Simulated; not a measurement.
**Ca_C (−2) in a 80-atom cell of CaZnC2O6 (R-3)**

One charge state (−2) of a antisite in CaZnC2O6 (R-3), run in a cell of 80 host atoms with 1 C taken out and 1 Ca put in.

Method: plane-wave PAW DFT, PBEsol; relaxation and single points of a defect supercell at fixed charge in a uniform background.

## 1. The starting structure

The cell holds 80 atoms: 9 Ca, 8 Zn, 15 C and 48 O. Its edges and angles: a = 11.991 Å, b = 11.991 Å, c = 11.991 Å, α = 47.3°, β = 47.3°, γ = 47.3°. It derives from CaZnC2O6 (space group R-3). Nearest the centre at fractional (0.379, 0.379, 0.879): Ca13 at 0.00 Å, O57 at 1.29 Å, O35 at 1.29 Å, O6 at 1.29 Å, Zn32 at 3.03 Å, Zn52 at 3.03 Å, Zn2 at 3.03 Å, O58 at 3.07 Å. The cell carries charge −2.

Structure file:

```xyz
80
Lattice="4.8097 2.7769 10.6271 -4.8097 2.7769 10.6271 0.0000 -5.5538 10.6271" Properties=species:S:1:pos:R:3 pbc="T T T"
Ca    0.0000    0.0000    0.0000
Zn    0.0000    0.0000    7.9703
C     0.0000    0.0000   12.0786
C     0.0000    0.0000    3.8620
O     1.6693   -0.3290    6.7419
O    -0.5497    1.6101    6.7419
O    -1.1195   -1.2811    6.7419
O    -1.6693    0.3290    9.1987
O     0.5497   -1.6101    9.1987
O     1.1195    1.2811    9.1987
Ca    0.0000   -2.7769    5.3136
Zn    0.0000   -2.7769   13.2839
Ca    0.0000   -2.7769   17.3922
C     0.0000   -2.7769    9.1756
O     1.6693   -3.1059   12.0555
O    -0.5497   -1.1668   12.0555
O    -1.1195   -4.0580   12.0555
O    -1.6693   -2.4479   14.5123
O     0.5497   -4.3870   14.5123
O     1.1195   -1.4957   14.5123
Ca   -2.4049    1.3884    5.3136
Zn   -2.4049    1.3884   13.2839
C    -2.4049    1.3884   17.3922
C    -2.4049    1.3884    9.1756
O    -0.7356    1.0595   12.0555
O    -2.9546    2.9986   12.0555
O    -3.5244    0.1073   12.0555
O    -4.0741    1.7174   14.5123
O    -1.8551   -0.2217   14.5123
O    -1.2853    2.6696   14.5123
Ca   -2.4049   -1.3884   10.6271
Zn   -2.4049   -1.3884   18.5974
C    -2.4049   -1.3884   22.7057
C    -2.4049   -1.3884   14.4891
O    -0.7356   -1.7174   17.3690
O    -2.9546    0.2217   17.3690
O    -3.5244   -2.6696   17.3690
O    -4.0741   -1.0595   19.8258
O    -1.8551   -2.9986   19.8258
O    -1.2853   -0.1073   19.8258
Ca    2.4049    1.3884    5.3136
Zn    2.4049    1.3884   13.2839
C     2.4049    1.3884   17.3922
C     2.4049    1.3884    9.1756
O     4.0741    1.0595   12.0555
O     1.8551    2.9986   12.0555
O     1.2853    0.1073   12.0555
O     0.7356    1.7174   14.5123
O     2.9546   -0.2217   14.5123
O     3.5244    2.6696   14.5123
Ca    2.4049   -1.3884   10.6271
Zn    2.4049   -1.3884   18.5974
C     2.4049   -1.3884   22.7057
C     2.4049   -1.3884   14.4891
O     4.0741   -1.7174   17.3690
O     1.8551    0.2217   17.3690
O     1.2853   -2.6696   17.3690
O     0.7356   -1.0595   19.8258
O     2.9546   -2.9986   19.8258
O     3.5244   -0.1073   19.8258
Ca    0.0000    2.7769   10.6271
Zn    0.0000    2.7769   18.5974
C     0.0000    2.7769   22.7057
C     0.0000    2.7769   14.4891
O     1.6693    2.4479   17.3690
O    -0.5497    4.3870   17.3690
O    -1.1195    1.4957   17.3690
O    -1.6693    3.1059   19.8258
O     0.5497    1.1668   19.8258
O     1.1195    4.0580   19.8258
Ca    0.0000    0.0000   15.9407
Zn    0.0000    0.0000   23.9110
C     0.0000    0.0000   28.0193
C     0.0000    0.0000   19.8027
O     1.6693   -0.3290   22.6826
O    -0.5497    1.6101   22.6826
O    -1.1195   -1.2811   22.6826
O    -1.6693    0.3290   25.1394
O     0.5497   -1.6101   25.1394
O     1.1195    1.2811   25.1394
```

Screening for the image-charge correction: ε∞ = (3.38, 3.38, 2.61), ε0 = (10.54, 10.54, 8.61), from a response run on this crystal (DFPT, PBEsol) at that run's own cell.

The cell's shortest repeat is 9.6 Å.

## 2. Relaxing the atoms, PBEsol

Each atom starts 0.05 Å or so off its site in a random direction: a symmetric start keeps its symmetry, and would miss off-centre moves and Jahn–Teller distortions. Forces are taken at one point at (¼, ¼, ¼). The cell holds 2 electrons more than the neutral one, with a uniform background that keeps it neutral on the whole.

Contents of qm2.relax/input.yaml:

```yaml
crystal:
  lattice:
    - [2.40485163, 1.38844172, 5.31355129]
    - [-2.40485163, 1.38844172, 5.31355129]
    - [0.0, -2.77688349, 5.31355127]
  atoms:
    - { symbol: Ca, position: [0.0, 0.0, 0.0] }
    - { symbol: Zn, position: [0.5, 0.5, 0.5] }
    - { symbol: C, position: [0.75772416, 0.75772416, 0.75772416] }
    - { symbol: C, position: [0.24227584, 0.24227584, 0.24227584] }
    - { symbol: O, position: [0.73051136, 0.03638481, 0.50192049] }
    - { symbol: O, position: [0.50192049, 0.73051136, 0.03638481] }
    - { symbol: O, position: [0.03638481, 0.50192049, 0.73051136] }
    - { symbol: O, position: [0.26948864, 0.96361519, 0.49807951] }
    - { symbol: O, position: [0.49807951, 0.26948864, 0.96361519] }
    - { symbol: O, position: [0.96361519, 0.49807951, 0.26948864] }
  supercell: [2, 2, 2]
  defects: [{ substitution: { at: 12, symbol: Ca } }]
total_charge: -2
basis:
  ecutwfc: 420
  xc_grid: 2
hamiltonian:
  xc: pbesol
kpoints:
  mp_grid: { grid: [1, 1, 1], shift: [0.25, 0.25, 0.25] }
scf:
  occupations: { method: fixed }
  max_iter: 60
output:
  forces: true
  charged_corrections: { epsilon: [3.38, 3.38, 2.61], static_epsilon: [10.54, 10.54, 8.61] }
relax:
  f_tol: 0.02
  max_steps: 80
  random_displacement: { amplitude: 0.05, seed: 679 }
checkpoint:
  write: "../qm2.relax.run"
  compress: false
  write_wavefunctions: true
  write_every: 100000
```

On the command line:

```bash
$ dft run input.yaml --threads 4 --pin off --max-ram 7536MiB --backend cpu --events-out ev --progress --plain --runs-dir out
```

Numbers of over 12 decimals in the logs are rounded to 6 here.

The log of the run:

```text
[... repeated set-up lines and file paths are left out, and long positions are rounded to six places ...]
Engine: dft, aarch64-unknown-linux-gnu
Pseudopotentials: kind: paw
Pseudopotential: Ca, paw, valence charge 10, recommended cutoff 420 eV (normal), Ca.paw
Pseudopotential: Zn, paw, valence charge 12, recommended cutoff 420 eV (normal), Zn.paw
Pseudopotential: C, paw, valence charge 4, recommended cutoff 420 eV (normal), C.paw
Pseudopotential: O, paw, valence charge 6, recommended cutoff 420 eV (normal), O.paw
Functional definition: PBEsol
  exchange = pbesol_x
  correlation = pbesol_c
Crystal: 80 atoms, lattice volume = 851.613 Å³
Basis set: ecut = 420 eV, 16631 PW (Γ), exchange–correlation on 162×162×162 points (8 copies of the dense FFT grid, shifted against one another)
Bands: 348, of which v1, the nominal top of the filled ones, is band 268 counted from 1 (267 counted from 0)
Symmetry: 1 space group operations
k-points: 1
Non-local potential: Ca, projectors of the file, l = 0: 3, l = 1: 2, l = 2: 2
Non-local potential: Zn, projectors of the file, l = 0: 2, l = 1: 2, l = 2: 3, l = 3: 1
Non-local potential: C, projectors of the file, l = 0: 2, l = 1: 2, l = 2: 1
Non-local potential: O, projectors of the file, l = 0: 2, l = 1: 2, l = 2: 1
PAW form: soft (Blöchl's): semilocal exchange-correlation on the pseudo side does not see the compensation charge
PAW frozen core: Ca, regenerated for the run's functional, and the local potential with it (the file was generated under x = pbe(κ = 0.804, μ = 0.219515), c = pbe(β = 0.066725))
PAW frozen core: Zn, regenerated for the run's functional, and the local potential with it (the file was generated under x = pbe(κ = 0.804, μ = 0.219515), c = pbe(β = 0.066725))
PAW frozen core: C, regenerated for the run's functional, and the local potential with it (the file was generated under x = pbe(κ = 0.804, μ = 0.219515), c = pbe(β = 0.066725))
PAW frozen core: O, regenerated for the run's functional, and the local potential with it (the file was generated under x = pbe(κ = 0.804, μ = 0.219515), c = pbe(β = 0.066725))
PAW one-centre angular grid: Ca, 110 points (default); XC on 64 Gauss nodes
PAW one-centre angular grid: Zn, 590 points (default); XC on 64 Gauss nodes
PAW one-centre angular grid: C, 110 points (default); XC on 64 Gauss nodes
PAW one-centre angular grid: O, 110 points (default); XC on 64 Gauss nodes
Initial density: superposition of atomic densities (neutral atoms scaled as one to the charged cell's electrons: chi_scale 0, normalization atom), corrected by the library's trained network
Initial wavefunctions: pseudopotential atomic-orbital guess
Functional: x = pbesol(κ = 0.804, μ = 0.123457), c = pbesol(β = 0.046)
SCF iter   1: F=—  HF=-72990.217074 eV  |F-HF|=—  |Δ(HF+E_count)|=         —  Δρ=4.38e-2  dr2=2.55e1  ethr=1.77e-3  ⟨swp⟩=5.0  Hψ=1319  notcnv=0  defer=77
preconditioner: auto → Resta (q_TF=auto, 2.526 Å⁻¹)  ε∞=4.2  [insulator: Δε(μ)=0.158 eV  Ē_g=16.202 eV  n_scr=218 (ndim 8)  ℏωp=28.9 eV  f_vac=0.034  ε∞_Penn≈4.2]
SCF iter   2: F=—  HF=-72986.613264 eV  |F-HF|=—  |Δ(HF+E_count)|=    3.60e0  Δρ=3.77e-2  dr2=2.39e1  ethr=1.77e-3  ⟨swp⟩=5.0  Hψ=658  notcnv=0  defer=78
SCF iter   3: F=—  HF=-72985.503376 eV  |F-HF|=—  |Δ(HF+E_count)|=    1.11e0  Δρ=2.29e-2  dr2=1.12e1  ethr=1.77e-3  ⟨swp⟩=4.0  Hψ=643  notcnv=0  defer=78
SCF iter   4: F=—  HF=-72984.788410 eV  |F-HF|=—  |Δ(HF+E_count)|=   7.15e-1  Δρ=1.29e-2  dr2=1.07e0  ethr=1.77e-3  ⟨swp⟩=3.0  Hψ=365  notcnv=0  defer=78
SCF iter   5: F=—  HF=-72984.551668 eV  |F-HF|=—  |Δ(HF+E_count)|=   2.37e-1  Δρ=7.18e-3  dr2=3.68e-1  ethr=1.99e-4  ⟨swp⟩=4.0  Hψ=631  notcnv=0  defer=78
SCF iter   6: F=—  HF=-72984.502101 eV  |F-HF|=—  |Δ(HF+E_count)|=   4.96e-2  Δρ=3.89e-3  dr2=3.33e-1  ethr=6.86e-5  ⟨swp⟩=4.0  Hψ=546  notcnv=0  defer=78
SCF iter   7: F=—  HF=-72984.478882 eV  |F-HF|=—  |Δ(HF+E_count)|=   2.32e-2  Δρ=1.84e-3  dr2=6.01e-2  ethr=6.21e-5  ⟨swp⟩=3.0  Hψ=278  notcnv=0  defer=78
SCF iter   8: F=—  HF=-72984.473772 eV  |F-HF|=—  |Δ(HF+E_count)|=   5.11e-3  Δρ=1.01e-3  dr2=1.75e-2  ethr=1.12e-5  ⟨swp⟩=4.0  Hψ=536  notcnv=0  defer=78
SCF iter   9: F=—  HF=-72984.472307 eV  |F-HF|=—  |Δ(HF+E_count)|=   1.47e-3  Δρ=7.11e-4  dr2=7.54e-3  ethr=3.26e-6  ⟨swp⟩=2.0  Hψ=618  notcnv=0  defer=78
SCF iter  10: F=—  HF=-72984.472578 eV  |F-HF|=—  |Δ(HF+E_count)|=   2.72e-4  Δρ=4.83e-4  dr2=2.72e-3  ethr=1.41e-6  ⟨swp⟩=3.0  Hψ=534  notcnv=0  defer=78
SCF iter  11: F=—  HF=-72984.472200 eV  |F-HF|=—  |Δ(HF+E_count)|=   3.78e-4  Δρ=1.46e-4  dr2=2.89e-4  ethr=5.08e-7  ⟨swp⟩=3.0  Hψ=534  notcnv=0  defer=78
SCF iter  12: F=—  HF=-72984.472160 eV  |F-HF|=—  |Δ(HF+E_count)|=   4.03e-5  Δρ=5.73e-5  dr2=2.70e-5  ethr=5.39e-8  ⟨swp⟩=3.0  Hψ=532  notcnv=0  defer=78
SCF iter  13: F=-72984.472157 eV  HF=-72984.472160 eV  |F-HF|=3.09e-6  |Δ(HF+E_count)|=   8.26e-7  Δρ=2.80e-5  dr2=6.87e-6  ethr=1.87e-9  ⟨swp⟩=6.0  Hψ=1079  notcnv=0
SCF 1 converged in 13 iterations: F = -72984.472157 eV  dr2 = 6.87e-6
  greatest PAW one-centre occupation: 1.001 electrons in one spin orbital (limit 2), on the Ca atom at site 12 (counted from 0), in its partial waves of l = 1
relax step   1: F+E_penalty+E_count = -72984.47215724 eV  Δ(F+E_penalty+E_count) = +0.000e0 eV  max|allowed force component| = 4.064e1 eV/Å  Δτ_max = 0.0000 Å  (13 SCF iters, dr2 threshold 1.00e-5 eV, accepted)
[... the SCF cycles and remarks between the steps are left out from here to the last step ...]
relax step   2: F+E_penalty+E_count = -73002.65595422 eV  Δ(F+E_penalty+E_count) = -1.818e1 eV  max|allowed force component| = 2.355e1 eV/Å  Δτ_max = 0.1945 Å  (38 SCF iters, dr2 threshold 1.00e-4 eV, accepted)
relax step   3: F+E_penalty+E_count = -73014.31441848 eV  Δ(F+E_penalty+E_count) = -1.166e1 eV  max|allowed force component| = 1.562e1 eV/Å  Δτ_max = 0.1949 Å  (20 SCF iters, dr2 threshold 1.00e-4 eV, accepted)
relax step   4: F+E_penalty+E_count = -73020.86990581 eV  Δ(F+E_penalty+E_count) = -6.555e0 eV  max|allowed force component| = 5.726e0 eV/Å  Δτ_max = 0.1984 Å  (7 SCF iters, dr2 threshold 1.00e-4 eV, accepted)
relax step   5: F+E_penalty+E_count = -73023.48311926 eV  Δ(F+E_penalty+E_count) = -2.613e0 eV  max|allowed force component| = 2.033e0 eV/Å  Δτ_max = 0.1977 Å  (7 SCF iters, dr2 threshold 1.00e-4 eV, accepted)
relax step   6: F+E_penalty+E_count = -73024.21382902 eV  Δ(F+E_penalty+E_count) = -7.307e-1 eV  max|allowed force component| = 1.062e0 eV/Å  Δτ_max = 0.1991 Å  (7 SCF iters, dr2 threshold 1.00e-4 eV, accepted)
relax step   7: F+E_penalty+E_count = -73024.79438004 eV  Δ(F+E_penalty+E_count) = -5.806e-1 eV  max|allowed force component| = 9.378e-1 eV/Å  Δτ_max = 0.1511 Å  (6 SCF iters, dr2 threshold 1.00e-4 eV, accepted)
relax step   8: F+E_penalty+E_count = -73025.16633718 eV  Δ(F+E_penalty+E_count) = -3.720e-1 eV  max|allowed force component| = 8.977e-1 eV/Å  Δτ_max = 0.2000 Å  (7 SCF iters, dr2 threshold 1.00e-4 eV, accepted)
relax step   9: F+E_penalty+E_count = -73025.48697272 eV  Δ(F+E_penalty+E_count) = -3.206e-1 eV  max|allowed force component| = 6.608e-1 eV/Å  Δτ_max = 0.1951 Å  (7 SCF iters, dr2 threshold 1.00e-4 eV, accepted)
relax step  10: F+E_penalty+E_count = -73025.68247633 eV  Δ(F+E_penalty+E_count) = -1.955e-1 eV  max|allowed force component| = 8.754e-1 eV/Å  Δτ_max = 0.1957 Å  (7 SCF iters, dr2 threshold 1.00e-4 eV, accepted)
relax step  11: F+E_penalty+E_count = -73026.00325520 eV  Δ(F+E_penalty+E_count) = -3.208e-1 eV  max|allowed force component| = 4.059e-1 eV/Å  Δτ_max = 0.2000 Å  (7 SCF iters, dr2 threshold 1.00e-4 eV, accepted)
relax step  12: F+E_penalty+E_count = -73026.01890972 eV  Δ(F+E_penalty+E_count) = -1.565e-2 eV  max|allowed force component| = 8.045e-1 eV/Å  Δτ_max = 0.0679 Å  (7 SCF iters, dr2 threshold 3.54e-5 eV, accepted)
relax step  13: F+E_penalty+E_count = -73026.13298816 eV  Δ(F+E_penalty+E_count) = -1.141e-1 eV  max|allowed force component| = 2.384e-1 eV/Å  Δτ_max = 0.0570 Å  (6 SCF iters, dr2 threshold 1.00e-4 eV, accepted)
relax step  14: F+E_penalty+E_count = -73026.14024531 eV  Δ(F+E_penalty+E_count) = -7.257e-3 eV  max|allowed force component| = 7.462e-2 eV/Å  Δτ_max = 0.0243 Å  (7 SCF iters, dr2 threshold 4.99e-6 eV, accepted)
relax step  15: F+E_penalty+E_count = -73026.14422438 eV  Δ(F+E_penalty+E_count) = -3.979e-3 eV  max|allowed force component| = 3.106e-2 eV/Å  Δτ_max = 0.0161 Å  (7 SCF iters, dr2 threshold 4.89e-7 eV, accepted)
SCF iter   1: F=—  HF=-73026.144860 eV  |F-HF|=—  |Δ(HF+E_count)|=         —  Δρ=9.80e-4  dr2=3.39e-3  ethr=8.07e-6  ⟨swp⟩=5.0  Hψ=694  notcnv=0  defer=78
SCF iter   2: F=—  HF=-73026.143911 eV  |F-HF|=—  |Δ(HF+E_count)|=   9.49e-4  Δρ=4.80e-4  dr2=7.41e-4  ethr=6.33e-7  ⟨swp⟩=2.0  Hψ=505  notcnv=0  defer=78
SCF iter   3: F=—  HF=-73026.143764 eV  |F-HF|=—  |Δ(HF+E_count)|=   1.46e-4  Δρ=1.33e-4  dr2=1.17e-4  ethr=1.38e-7  ⟨swp⟩=2.0  Hψ=518  notcnv=0  defer=78
SCF iter   4: F=—  HF=-73026.143733 eV  |F-HF|=—  |Δ(HF+E_count)|=   3.18e-5  Δρ=3.83e-5  dr2=1.14e-5  ethr=2.19e-8  ⟨swp⟩=2.0  Hψ=499  notcnv=0  defer=74
SCF iter   5: F=—  HF=-73026.144644 eV  |F-HF|=—  |Δ(HF+E_count)|=   9.11e-4  Δρ=1.40e-5  dr2=1.67e-6  ethr=2.13e-9  ⟨swp⟩=2.0  Hψ=511  notcnv=0  defer=74
SCF iter   6: F=—  HF=-73026.144644 eV  |F-HF|=—  |Δ(HF+E_count)|=   1.32e-7  Δρ=7.38e-6  dr2=3.59e-7  ethr=3.11e-10  ⟨swp⟩=2.0  Hψ=529  notcnv=0  defer=74
SCF iter   7: F=-73026.144644 eV  HF=-73026.144644 eV  |F-HF|=9.97e-9  |Δ(HF+E_count)|=   5.77e-8  Δρ=2.73e-6  dr2=5.89e-8  ethr=1.87e-11  ⟨swp⟩=4.0  Hψ=1071  notcnv=0
SCF 16 converged in 7 iterations: F = -73026.144644 eV  dr2 = 5.89e-8
relax step  16: F+E_penalty+E_count = -73026.14464383 eV  Δ(F+E_penalty+E_count) = -4.194e-4 eV  max|allowed force component| = 1.032e-2 eV/Å  Δτ_max = 0.0070 Å  (7 SCF iters, accepted)
NSCF: frozen V_eff on 1 k-points
the band table was solved once a step of the walk had ended and its energy, with any forces and stress, was formed, with the checks that follow a solve (1494 applications of the Hamiltonian). They found nothing against the state; [...]
SCF converged after 7 iterations
Free energy (F): -73026.144644 eV
Harris-Foulkes:  -73026.144644 eV  (|F-HF|=9.97e-9)
Internal energy: -73026.144644 eV  (E = F + TS)
E sigma→0 (E₀):  -73026.144644 eV
Fermi energy:    6.505399 eV
--- Per-component energies (eV) ---
  E_band       = -1897.991581
  E_kinetic    = 13377.813979
  E_local      = -40072.941288  (includes V_loc(G=0)·N_el)
  E_nonlocal   = 8309.491238
  E_hartree    = 14748.036609
  E_xc         = -6511.657762
  E_vxc        = -7319.448818  (∫ρ·V_xc dr)
  E_paw        = -30680.599168  (= ΣΔE_a)
  E_vpaw       = -5689.099647  (= ΣTr[D̂ρ^β])
  E_aug_tail   = 0.115824  (compensation charges beyond the density's cutoff)
  E_ewald      = -32205.862390
  E_core_change = 9.458315  (= ΣΔE_core)
  E_smearing   = -0.000000  (= −TS)
  E_closure    = 0.000000  (closes the sum)
  E_deformation_potential = -29.060786  (in the stress; not in F)
  Σ components = -73026.144644   (vs F -73026.144644, Δ=0.00e0)
--- Forces (eV/Å), atoms counted from 1 ---
  atom   1  Ca     0.00013558    -0.00447063     0.00158711
  atom   2  Zn    -0.00403069    -0.00435968     0.00300576
  [... 3 atoms left out ...]
  atom   6  O     -0.00214264    -0.00144291    -0.00518740
  [... 3 atoms left out ...]
  atom  10  O      0.00195121    -0.00167170    -0.00269702
  [... 2 atoms left out ...]
  atom  13  Ca     0.00137217    -0.00011297    -0.00288813
  [... 18 atoms left out ...]
  atom  32  Zn    -0.00220775     0.00566740     0.00242126
  [... 2 atoms left out ...]
  atom  35  O      0.00027690     0.00174237    -0.00585249
  [... 3 atoms left out ...]
  atom  39  O     -0.00272173    -0.00072712    -0.00218695
  [... 12 atoms left out ...]
  atom  52  Zn     0.00469930    -0.00110956     0.00324984
  [... 4 atoms left out ...]
  atom  57  O      0.00096041    -0.00180678    -0.00528640
  atom  58  O      0.00057094     0.00191608    -0.00310293
  [... 22 atoms left out ...]
  max |Σ_I F_I| component: 2.18e-4 eV/Å
--- Charged-cell corrections in eV (Makov–Payne, q = -2.000 e, ε = [10.540, 10.540, 8.610]) ---
  F (periodic)     = -73026.144644  (uncorrected; the corrections below are reported, never added to it)
  E_corr1          = +0.859934  (monopole, q²α_M/2ε̄L, of the cell on which ε is isotropic)
  F Makov-Payne    = -73025.284710  (F + E_corr1; no measured alignment; for a localised charge, not one spread in a band: unchecked)
  no potential alignment in this run, which stands beside a crystal: run the host's input off dft write-host-input, and read the two finished runs by dft place-levels (neither reads a slab, a wire or a sheet, whose cell leaves a vacuum)
--- Band table (eV) ---
  k-point 0: bands = ["-32.4276", "-32.4266", "-32.4261", "-32.3989", [... 340 left out ...] "15.5149", "15.7957", "15.8185", "15.9033"]
--- Relaxed structure (16 steps of the walk, 16 accepted, 0 SCFs on fresh bases) ---
  F+E_penalty+E_count = -73026.14464383 eV   max|allowed force component| = 1.032e-2 eV/Å
  atoms:
    - { symbol: Ca, position: [0.000557, -0.017589, 0.011892] }
    - { symbol: Zn, position: [0.227499, 0.226696, 0.270302] }
    [... 3 atoms left out ...]
    - { symbol: O, position: [0.250505, 0.283240, 0.067966] }
    [... 3 atoms left out ...]
    - { symbol: O, position: [0.506904, 0.251119, 0.119472] }
    [... 2 atoms left out ...]
    - { symbol: Ca, position: [0.408834, 0.408549, 0.908485] }
    [... 18 atoms left out ...]
    - { symbol: Zn, position: [0.226973, 0.770415, 0.727183] }
    [... 2 atoms left out ...]
    - { symbol: O, position: [0.283527, 0.568110, 0.750139] }
    [... 3 atoms left out ...]
    - { symbol: O, position: [0.251363, 0.619521, 1.006558] }
    [... 12 atoms left out ...]
    - { symbol: Zn, position: [0.770655, 0.227212, 0.726605] }
    [... 4 atoms left out ...]
    - { symbol: O, position: [0.568317, 0.250205, 0.783185] }
    - { symbol: O, position: [0.619796, 0.506672, 0.750996] }
    [... 22 atoms left out ...]
```

Wall time 5 min (4 threads of Arm Neoverse V1, shared host); peak memory 2.1 GiB; 19 min of CPU time.

Relaxation path:

```tsv
step	energy less that of the first step (eV)	largest force component (eV/Å)
1	0.0000	40.6370
2	-18.1838	23.5502
3	-29.8423	15.6237
4	-36.3977	5.7263
5	-39.0110	2.0329
6	-39.7417	1.0621
7	-40.3222	0.9378
8	-40.6942	0.8977
9	-41.0148	0.6608
10	-41.2103	0.8753
11	-41.5311	0.4059
12	-41.5468	0.8045
13	-41.6608	0.2384
14	-41.6681	0.0746
15	-41.6721	0.0311
16	-41.6725	0.0103
```

The atoms that moved most (Å, from the sites as typed, ahead of the random displacement, the mean shift of all atoms taken out):

```tsv
atom	dx	dy	dz	length
Ca13	0.000	0.000	0.947	0.947
O6	0.391	-0.507	-0.350	0.729
O57	0.244	0.592	-0.350	0.729
O35	-0.634	-0.085	-0.349	0.729
O5	0.333	0.119	0.337	0.488
O37	-0.063	-0.348	0.336	0.488
O56	-0.270	0.228	0.335	0.487
Ca71	0.062	-0.436	0.138	0.461
```

The largest force component ends at 0.0103 eV/Å, within the tolerance of 0.02 eV/Å. The energy fell by 41.67 eV, counted from the randomly displaced start.

Neighbours of Ca13 at the end:

```tsv
atom	distance (Å)
O35	2.137
O6	2.137
O57	2.137
O39	2.427
O58	2.428
O10	2.428
Zn2	3.018
Zn52	3.018
Zn32	3.018
```

(Part 1 of 2 ends here.)

[Logs are printed without paths, hosts, clocks, repeated set-up lines and the standing remarks that a program may print on its own settings, such as how far it seeks lower states.]

[Hosts, paths, dates, database ids (printed as entryN), source tags and the programs' standing remarks are cut or masked in the printed files.]

[A defect's name tells the site on which it was built; relaxed atoms can leave that site.]

[For some hosts the program warned that the k-mesh of the response run may be too coarse for force constants and the static dielectric constant; such warnings are not shown here.]
